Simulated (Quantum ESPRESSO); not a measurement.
# Te K ELNES/XANES of Bi2TeO2 (C2) from DFT

Aim: the near-edge shape at the Te K edge of Bi2TeO2 (C2), and what the core hole does to it.

Calculated with Quantum ESPRESSO 7.5; X-ray absorption near-edge structure, plane-wave PAW PBEsol, one-electron final states by a Lanczos continued fraction, without spin-orbit coupling.

## Step 1: The structure

Symmetry: Fmm2, No. 42, orthorhombic system. The conventional cell has a = 5.641 Å, b = 12.746 Å, c = 5.641 Å, α = 90.00°, β = 90.00°, γ = 90.00°. Bi has 4 O at 2.34 Å and 4 Te at 3.42 to 3.45 Å nearest. Nearest to Te lie 8 Bi at 3.42 to 3.45 Å. O has 4 Bi at 2.34 Å nearest. Farther neighbours and most contacts between anions are not listed. That group holds within 0.01 Å; judged at 0.001 Å it is C2 (No. 5).

## Step 2: The field without a hole

The ground state comes first: it tells whether the system has a gap, which decides how the excited electron is treated.

scf.in

```
&control
   calculation='scf', prefix='x', pseudo_dir='../pp', outdir='tmp', tprnfor=.true.
/
&system
   ibrav=0, nat=5, ntyp=3, nbnd=29
   ecutwfc=47, ecutrho=510
   occupations='smearing', smearing='mv', degauss=0.015
/
&electrons
   conv_thr=5.0e-08, electron_maxstep=120
   mixing_beta=0.5
/
ATOMIC_SPECIES
Bi 1.0 Bi.pbesol-dn-kjpaw.UPF
Te3 1.0 Te.pbesol-n-kjpaw.UPF
O 1.0 O.pbesol-n-kjpaw.UPF
CELL_PARAMETERS angstrom
  2.82056338 -2.82048611 0.00000000
  2.82056338 2.82048611 0.00000000
  -2.81149471 0.00000000 6.37278974
ATOMIC_POSITIONS crystal
Bi   0.34474649 0.34671675 0.69213103
Bi   0.65328325 0.65525351 0.30786897
Te3  0.99558864 0.00441136 0.00000000
O    0.24803162 0.75196838 0.50000000
O    0.74818802 0.25181198 0.50000000
K_POINTS automatic
7 7 4 0 0 0
```

Bi.pbesol-dn-kjpaw.ld1.in

```
&input
   title='Bi', zed=83., rel=1, iswitch=3, dft='PBESOL',
   config='[Xe] 4f14 6s2 6p3 5d10'
/
&inputp
   file_pseudopw='Bi.pbesol-dn-kjpaw.UPF', author='',
   lpaw=.true.,
   pseudotype=3,
   lloc=-1,
   rcloc=2.1,
   which_augfun='PSQ',
   rmatch_augfun_nc=.true.,
   nlcc=.true.,
   new_core_ps=.true.,
   rcore=1.6,
   tm=.true.,
   lgipaw_reconstruction=.true., use_paw_as_gipaw=.true.
/
6
6S  1  0  2.00  0.00  1.70  2.00  0.0
6S  1  0  0.00  4.00  1.70  2.00  0.0
6P  2  1  3.00  0.00  2.20  2.40  0.0
6P  2  1  0.00  6.00  2.20  2.40  0.0
5D  3  2 10.00  0.00  0.90  1.60  0.0
5D  3  2  0.00  6.00  0.90  1.60  0.0
```

Te.pbesol-n-kjpaw.ld1.in

```
&input
   title='Te', zed=52., rel=1, iswitch=3, dft='PBESOL',
   config='[Kr] 5s2 5p4 4d10 5d-1'
/
&inputp
   file_pseudopw='Te.pbesol-n-kjpaw.UPF', author='',
   lpaw=.true.,
   pseudotype=3,
   lloc=-1,
   rcloc=2.1,
   which_augfun='PSQ',
   rmatch_augfun_nc=.true.,
   nlcc=.true.,
   new_core_ps=.true.,
   rcore=1.8,
   tm=.true.,
   lgipaw_reconstruction=.true., use_paw_as_gipaw=.true.
/
6
5S  1  0  2.00  0.00  1.70  2.10  0.0
5S  1  0  0.00  6.30  1.70  2.10  0.0
5P  2  1  4.00  0.00  1.60  2.30  0.0
5P  2  1  0.00  6.30  1.60  2.30  0.0
5D  3  2  0.00  0.50  1.60  2.40  0.0
5D  3  2  0.00  4.30  1.60  2.40  0.0
```

O.pbesol-n-kjpaw.ld1.in

```
&input
   title='O', zed=8., rel=1, iswitch=3, dft='PBESOL',
   config='[He] 2s2 2p4'
/
&inputp
   file_pseudopw='O.pbesol-n-kjpaw.UPF', author='',
   lpaw=.true.,
   pseudotype=3,
   lloc=-1,
   rcloc=1.1,
   which_augfun='PSQ',
   rmatch_augfun_nc=.true.,
   nlcc=.true.,
   new_core_ps=.true.,
   rcore=0.7,
   tm=.true.,
   lgipaw_reconstruction=.true., use_paw_as_gipaw=.true.
/
4
2S  1  0  2.00  0.00  1.00  1.30  0.0
2S  1  0  0.00  1.00  1.00  1.30  0.0
2P  2  1  4.00  0.00  0.90  1.35  0.0
2P  2  1  0.00  0.05  0.90  1.35  0.0
```

Command:

```bash
$ OMP_NUM_THREADS=1 mpirun --oversubscribe --bind-to none -np 4 pw.x -nk 4 -in scf.in > scf.out
```

The log of the run:

```text
     [... banner and references ...]
using ibrav=0 with symmetry is DISCOURAGED, use correct ibrav instead

     G-vector sticks info
     --------------------

     Using Slab Decomposition

     bravais-lattice index     =            0
     lattice parameter (alat)  =       7.5378  a.u.
     unit-cell volume          =     684.2519 (a.u.)^3
     number of atoms/cell      =            5
     number of atomic types    =            3
     number of electrons       =        48.00
     number of Kohn-Sham states=           29
     kinetic-energy cutoff     =      47.0000  Ry
     charge density cutoff     =     510.0000  Ry
     scf convergence threshold =      5.0E-08
     mixing beta               =       0.5000
     number of iterations used =            8  plain     mixing
     Exchange-correlation= SLA  PW   PSX  PSC
                           (   1   4  10   8   0   0   0)

     celldm(1)=   7.537786  celldm(2)=   0.000000  celldm(3)=   0.000000
     celldm(4)=   0.000000  celldm(5)=   0.000000  celldm(6)=   0.000000

     crystal axes: (cart. coord. in units of alat)
               a(1) = (   0.707116  -0.707097   0.000000 )
               a(2) = (   0.707116   0.707097   0.000000 )
               a(3) = (  -0.704843   0.000000   1.597661 )

     reciprocal axes: (cart. coord. in units 2 pi/alat)
               b(1) = (  0.707097 -0.707116  0.311951 )
               b(2) = (  0.707097  0.707116  0.311951 )
               b(3) = ( -0.000000  0.000000  0.625915 )

     PseudoPot. #1 for Bi:     Pseudo is Projector augmented-wave + core cor, Zval = 15.0

     PseudoPot. #2 for Te:     Pseudo is Projector augmented-wave + core cor, Zval =  6.0

     ../pp/O.pbesol-n-kjpaw.UPF
     Pseudo is Projector augmented-wave + core cor, Zval =  6.0
     Shape of augmentation charge: PSQ
     Using radial grid of 1095 points,  4 beta functions with:
                l(1) =   0
                l(2) =   0
                l(3) =   1
                l(4) =   1
     Q(r) pseudized with 0 coefficients

     atomic species   valence    mass     pseudopotential
     Bi               15.00     1.00000     Bi( 1.00)
     Te3               6.00     1.00000     Te( 1.00)
     O                 6.00     1.00000     O ( 1.00)

      2 Sym. Ops. (no inversion) found

   Cartesian axes

     site n.     atom                  positions (alat units)
         1        Bi     tau(   1) = (   0.0011014   0.0013932   1.1057909  )
         2        Bi     tau(   2) = (   0.7082886   0.0013932   0.4918703  )
         3        Te3    tau(   3) = (   0.7071165  -0.7008586   0.0000000  )
         4        O      tau(   4) = (   0.3546950   0.3563322   0.7988306  )
         5        O      tau(   5) = (   0.3546950  -0.3509861   0.7988306  )

     number of k points=    60  Marzari-Vanderbilt smearing, width (Ry)=  0.0150
                       cart. coord. in units 2pi/alat
        k(    1) = (   0.0000000   0.0000000   0.0000000), wk =   0.0102041
        k(    2) = (   0.0000000   0.0000000   0.1564787), wk =   0.0204082
        k(    3) = (   0.0000000   0.0000000  -0.3129575), wk =   0.0102041
        k(    4) = (   0.1010139   0.1010166   0.0445645), wk =   0.0408163
        k(    5) = (   0.1010139   0.1010166   0.2010432), wk =   0.0408163
[...]
k(   58) = (  -0.0000000  -0.6060998  -0.0000000), wk =   0.0204082
        k(   59) = (  -0.0000000  -0.6060998   0.1564787), wk =   0.0408163
        k(   60) = (  -0.0000000  -0.6060998  -0.3129575), wk =   0.0204082

     Dense  grid:   133093 G-vectors     FFT dimensions: (  60,  60,  96)

     Smooth grid:    29799 G-vectors     FFT dimensions: (  36,  36,  60)

     Initial potential from superposition of free atoms

     starting charge      47.9983, renormalised to      48.0000
     Starting wfcs are   30 randomized atomic wfcs
     Checking if some PAW data can be deallocated...

[...]
-13.1844 -13.0051 -13.0045 -13.0012 -12.9842 -12.9640 -12.9503 -12.9377
   -12.9371 -12.9202  -9.4719  -7.1367  -1.9844  -0.0937   2.1322   4.2739
[...]
10.6302  13.0348  13.1399  13.1408  14.9364

          k = 0.0000 0.0000-0.3130 (  3706 PWs)   bands (ev):

[...]
10.8875  12.3381  12.4672  12.4680  14.7776

          k = 0.1010 0.1010 0.0446 (  3748 PWs)   bands (ev):

[...]
11.3963  12.7637  13.9964  14.0477  14.6693

          k = 0.1010 0.1010 0.2010 (  3730 PWs)   bands (ev):

[...]
11.6554  11.8720  12.9711  14.0795  15.0015

          k = 0.1010 0.1010-0.2684 (  3713 PWs)   bands (ev):

[...]
k = 0.1010 0.1010-0.1119 (  3727 PWs)   bands (ev):

[...]
k = 0.2020 0.2020 0.0891 (  3719 PWs)   bands (ev):

[...]
k = 0.2020 0.2020-0.2238 (  3715 PWs)   bands (ev):

[...]
k = 0.2020 0.2020-0.0673 (  3720 PWs)   bands (ev):

[...]
k =-0.2020-0.4041-0.0891 (  3718 PWs)   bands (ev):

[...]
k =-0.2020-0.4041 0.0673 (  3720 PWs)   bands (ev):

[...]
k =-0.2020-0.4041-0.4021 (  3721 PWs)   bands (ev):

[...]
k =-0.2020-0.4041-0.2456 (  3724 PWs)   bands (ev):

[...]
k =-0.1010-0.3030-0.0446 (  3714 PWs)   bands (ev):

[...]
k =-0.1010-0.3030 0.1119 (  3719 PWs)   bands (ev):

[...]
k =-0.1010-0.3030-0.3575 (  3723 PWs)   bands (ev):

[...]
k =-0.0000-0.2020 0.1565 (  3711 PWs)   bands (ev):

[...]
k = 0.4041 0.0000-0.1347 (  3727 PWs)   bands (ev):

[...]
k = 0.5051 0.1010-0.0901 (  3729 PWs)   bands (ev):

[...]
k =-0.1010-0.5051 0.1119 (  3728 PWs)   bands (ev):

[...]
k =-0.0000-0.4041 0.0000 (  3708 PWs)   bands (ev):

[...]
k =-0.0000-0.4041 0.1565 (  3717 PWs)   bands (ev):

[...]
k =-0.0000-0.4041-0.3130 (  3734 PWs)   bands (ev):

[...]
k = 0.6061 0.0000 0.2674 (  3735 PWs)   bands (ev):

[...]
k = 0.6061 0.0000 0.4239 (  3734 PWs)   bands (ev):

[...]
k = 0.6061 0.0000-0.0456 (  3725 PWs)   bands (ev):

[...]
k = 0.6061 0.0000 0.1109 (  3728 PWs)   bands (ev):

[...]
k =-0.0000-0.6061-0.0000 (  3726 PWs)   bands (ev):

[...]
10.5897  12.2460  13.1660  13.6519  15.1587

          k =-0.0000-0.6061 0.1565 (  3729 PWs)   bands (ev):

[...]
11.4756  11.5286  12.7819  14.8724  15.0086

          k =-0.0000-0.6061-0.3130 (  3740 PWs)   bands (ev):

   -13.1671 -13.1534 -12.9830 -12.9710 -12.9509 -12.9365 -12.9349 -12.9341
   -12.9323 -12.9268  -7.9959  -7.8657  -1.2612  -0.9547   0.5056   4.3632
     5.0372   5.7373   6.0739   6.6245   7.7721   7.8427   8.0462   8.7022
    11.0368  12.6238  12.9779  13.6088  15.1311

     the Fermi energy is    10.5537 ev

!    total energy              =   -2229.19450090 Ry
     total all-electron energy =    -99984.419349 Ry
     estimated scf accuracy    <       0.00000002 Ry
     smearing contrib. (-TS)   =      -0.00006246 Ry
     internal energy E=F+TS    =   -2229.19443843 Ry

     The total energy is F=E-TS. E is the sum of the following terms:
     one-electron contribution =    -147.41841786 Ry
     hartree contribution      =     109.98724610 Ry
     xc contribution           =     -95.70028749 Ry
     ewald contribution        =    -257.69004019 Ry
     one-center paw contrib.   =   -1838.37293898 Ry

     convergence has been achieved in  12 iterations

     Forces acting on atoms (cartesian axes, Ry/au):

     atom    1 type  1   force =    -0.00000949    0.00014151    0.00793148
     atom    2 type  1   force =     0.00000949    0.00014151   -0.00793148
     atom    3 type  2   force =    -0.00000000   -0.00076541   -0.00000000
     atom    4 type  3   force =    -0.00000000    0.00022548    0.00000000
     atom    5 type  3   force =     0.00000000    0.00025691    0.00000000

     Total force =     0.011250     Total SCF correction =     0.000445

     XML data file, charge density, pseudopotentials, collected wavefunctions

=------------------------------------------------------------------------------=
   JOB DONE.
=------------------------------------------------------------------------------=
```

The job ended after 51 s (4 MPI ranks of Arm Neoverse V1, shared host; peak memory 0.25 GiB; 3.4 min of CPU time).

Absorbing atoms carry a label of their own (element plus a letter or digit), as the spectrum program needs them as separate species.

The mesh shows no gap, so the system is treated as a metal and the core electron is put at the Fermi level (neutral cell).

## Step 3: Spectrum without a core hole, Te atom 3

This cheap baseline ignores the attraction of the hole: it shows the absorber's empty states as they are in the ground state.

The absorber has 2 Bi at 3.42 Å, 4 Bi at 3.43 Å and 2 Bi at 3.45 Å (cubic, site symmetry 2).

xspectra.in

```
&input_xspectra
   calculation='xanes_dipole', edge='K'
   prefix='x', outdir='tmp', xiabs=2, xe0=10.5537
   xonly_plot=.false., x_save_file='xanes.sav'
   xniter=3000, xcheck_conv=20, xerror=0.005
   xcoordcrys=.false., xepsilon(1)=1, xepsilon(2)=0, xepsilon(3)=0
/
&plot
   xnepoint=501, xemin=-10, xemax=70, terminator=.true., cut_occ_states=.true.
   xgamma=0.4
/
&pseudos
   filecore='../Te.wfc'
/
&cut_occ
   cut_desmooth=0.1, cut_stepl=0.05, cut_stepu=0.05, cut_ierror=1e-5
/
6 6 4 0 0 0
```

Command:

```bash
$ OMP_NUM_THREADS=1 mpirun --oversubscribe --bind-to none -np 4 xspectra.x -nk 4 -in xspectra.in > xspectra.out
```

The log of the run:

```text
     [... banner and references ...]
Reading input_file

     calculation: xanes_dipole

     xepsilon  [cartesian coordinates]:   1.000000   0.000000   0.000000

     xonly_plot: FALSE
        => complete calculation: Lanczos + spectrum plot

     filecore (core-wavefunction file): ../Te.wfc

     main plot parameters:
        cut_occ_states: TRUE
        gamma_mode:  constant
        -> using xgamma [eV]:  0.40
        xemin [eV]: -10.00
        xemax [eV]:  70.00
        xnepoint:  501
        xe0 [eV]:  10.553700 (energy zero read in input file)

[...]
x_save_file name:
     ->  xanes.sav
     x_save_file version:  2

     ... End STEP 1 ...

     ... Begin STEP 2 ...

     The spectrum is calculated using the following parameters:
        xe0 [eV]:   10.5537
        the occupied states are elimintate from the spectrum
        xemin [eV]: -10.00
        xemax [eV]:  70.00
        xnepoint:  501
        constant broadening parameter [eV]:    0.400
        Core level energy [eV]: -0.3181E+05
         (from electron binding energy of neutral atoms in X-ray data booklet)

     Cross-section successfully written in xanes.dat

     ... End STEP 2 ...

                                END JOB XSpectra
```

Run time: 2.5 min. Hardware: 4 MPI ranks; peak memory 0.21 GiB; 10 min of CPU time.

The core hole lives too briefly for so narrow a line (tabulated full width 9.9 eV). The run keeps xgamma small, and the tables are broadened afterwards: Lorentzian half width 4.95 eV (not a setting of the program: the run's 0.4 eV curve was folded afterwards with a further Lorentzian).

The Te K spectrum, Te atom 3, no core hole (energy from the energy zero of the input (xe0, at the border of filled and empty states); intensity scaled to a mean of 1 over the first 20 eV; folded afterwards to Lorentzian half width 4.95 eV; the points at xe0, where the cut of filled states can leave a spike, are interpolated; polarised curves are means over the symmetry-equivalent atoms):

```csv
E (eV),isotropic,ε ∥ x,ε ∥ z
-2.00,0.43,0.42,0.43
-1.25,0.48,0.48,0.48
-0.50,0.54,0.54,0.54
0.25,0.61,0.61,0.61
1.00,0.68,0.68,0.68
1.75,0.75,0.75,0.75
2.50,0.81,0.81,0.81
3.25,0.86,0.86,0.87
4.00,0.90,0.90,0.91
4.75,0.93,0.92,0.94
5.50,0.94,0.93,0.96
6.25,0.95,0.93,0.97
7.00,0.95,0.93,0.98
7.75,0.95,0.93,1.00
8.50,0.96,0.94,1.01
9.25,0.97,0.95,1.02
10.00,0.99,0.97,1.03
10.75,1.01,0.99,1.04
11.50,1.03,1.02,1.04
12.25,1.05,1.05,1.04
13.00,1.07,1.08,1.05
13.75,1.10,1.12,1.06
14.50,1.12,1.14,1.08
15.25,1.15,1.17,1.10
16.00,1.17,1.19,1.12
16.75,1.19,1.21,1.15
17.50,1.20,1.22,1.17
18.25,1.21,1.22,1.19
19.00,1.21,1.22,1.20
19.75,1.21,1.21,1.20
20.50,1.20,1.19,1.20
21.25,1.18,1.18,1.20
22.00,1.17,1.16,1.19
22.75,1.16,1.15,1.18
23.50,1.15,1.13,1.18
24.25,1.14,1.12,1.17
25.00,1.13,1.11,1.17
25.75,1.12,1.10,1.17
26.50,1.12,1.10,1.17
27.25,1.13,1.11,1.17
28.00,1.14,1.12,1.18
28.75,1.16,1.14,1.19
29.50,1.18,1.16,1.20
30.25,1.20,1.19,1.22
31.00,1.23,1.22,1.23
31.75,1.25,1.25,1.24
```

Main maxima below 30 eV (height): 18.6 eV (1.21). A K edge sees empty p states on the absorber.

## Step 4: Supercell without a hole, the energy reference

The photon energy needs a difference of total energies, so the cell and mesh of the coming hole run are first run without a hole.

scf.in

```
&control
   calculation='scf', prefix='x', pseudo_dir='../pp', outdir='tmp', tprnfor=.true.
/
&system
   ibrav=0, nat=10, ntyp=3, nbnd=59
   ecutwfc=47, ecutrho=510
   occupations='smearing', smearing='mv', degauss=0.015
/
&electrons
   conv_thr=1.0e-07, electron_maxstep=120
   mixing_beta=0.5
/
ATOMIC_SPECIES
Bi 1.0 Bi.pbesol-dn-kjpaw.UPF
Te 1.0 Te.pbesol-n-kjpaw.UPF
O 1.0 O.pbesol-n-kjpaw.UPF
CELL_PARAMETERS angstrom
  0.00000000 5.64097222 0.00000000
  -5.64112676 0.00000000 0.00000000
  0.00906866 -2.82048611 6.37278974
ATOMIC_POSITIONS crystal
Bi   0.34705064 0.00033390 0.69213103
Bi   0.84705065 0.50033390 0.69213103
Bi   0.15491962 0.49966610 0.30786897
Bi   0.65491961 0.99966610 0.30786897
Te   0.50441136 0.50000000 0.00000000
Te   0.00441136 0.00000000 0.00000000
O    0.50196838 0.75000000 0.50000000
O    0.00196839 0.25000000 0.50000000
O    0.00181198 0.75000000 0.50000000
O    0.50181198 0.25000000 0.50000000
K_POINTS automatic
5 5 5 0 0 0
```

Command:

```bash
$ OMP_NUM_THREADS=1 mpirun --oversubscribe --bind-to none -np 4 pw.x -nk 4 -in scf.in > scf.out
```

The log of the run:

```text
     [... banner and references ...]
[banner, memory and clock lines left out]
Found identity + ( -0.5000 -0.5000  0.0000) symmetry
     This is a supercell, fractional translations are disabled
     using ibrav=0 with symmetry is DISCOURAGED, use correct ibrav instead

     G-vector sticks info

     bravais-lattice index     =            0
     lattice parameter (alat)  =      10.6599  a.u.
     unit-cell volume          =    1368.5038 (a.u.)^3
[...]
atom    1 type  1   force =    -0.00001241    0.00017203    0.00762853
     atom    2 type  1   force =    -0.00001372    0.00016725    0.00762523
     atom    3 type  1   force =     0.00001372    0.00016725   -0.00762523
[...]
atom    9 type  3   force =     0.00000889    0.00025855   -0.00000338
     atom   10 type  3   force =    -0.00000889    0.00025855    0.00000338

     Total force =     0.015309     Total SCF correction =     0.000528

     XML data file, charge density, pseudopotentials, collected wavefunctions
[key lines of the parts left out:]
!    total energy              =   -4458.38989949 Ry
the Fermi energy is    10.4823 ev
convergence has been achieved in  12 iterations
```

Wall time 2.4 min (4 MPI ranks); peak memory 0.45 GiB.

Reference energy: -2720714.666 eV with the cores included.

(Part 1 of 4 ends here.)

[Banner, clock and machine lines of the logs are left out without a mark of their own.]

[Logs are printed without paths, hosts, clocks, repeated set-up lines and the standing remarks that a program may print on its own settings, such as how far it seeks lower states.]

[Hosts, paths, dates, database ids (printed as entryN), source tags and the programs' standing remarks are cut or masked in the printed files.]

[Lists of maxima count a maximum above −3 eV only where it reaches 4 % of the highest in the window and stands out from its surroundings by 2 % of it (1.5 % where it reaches 55 %); shoulders and weaker maxima are passed over, and of the rest the first, up to two pre-edge ones and the few strongest are named.]
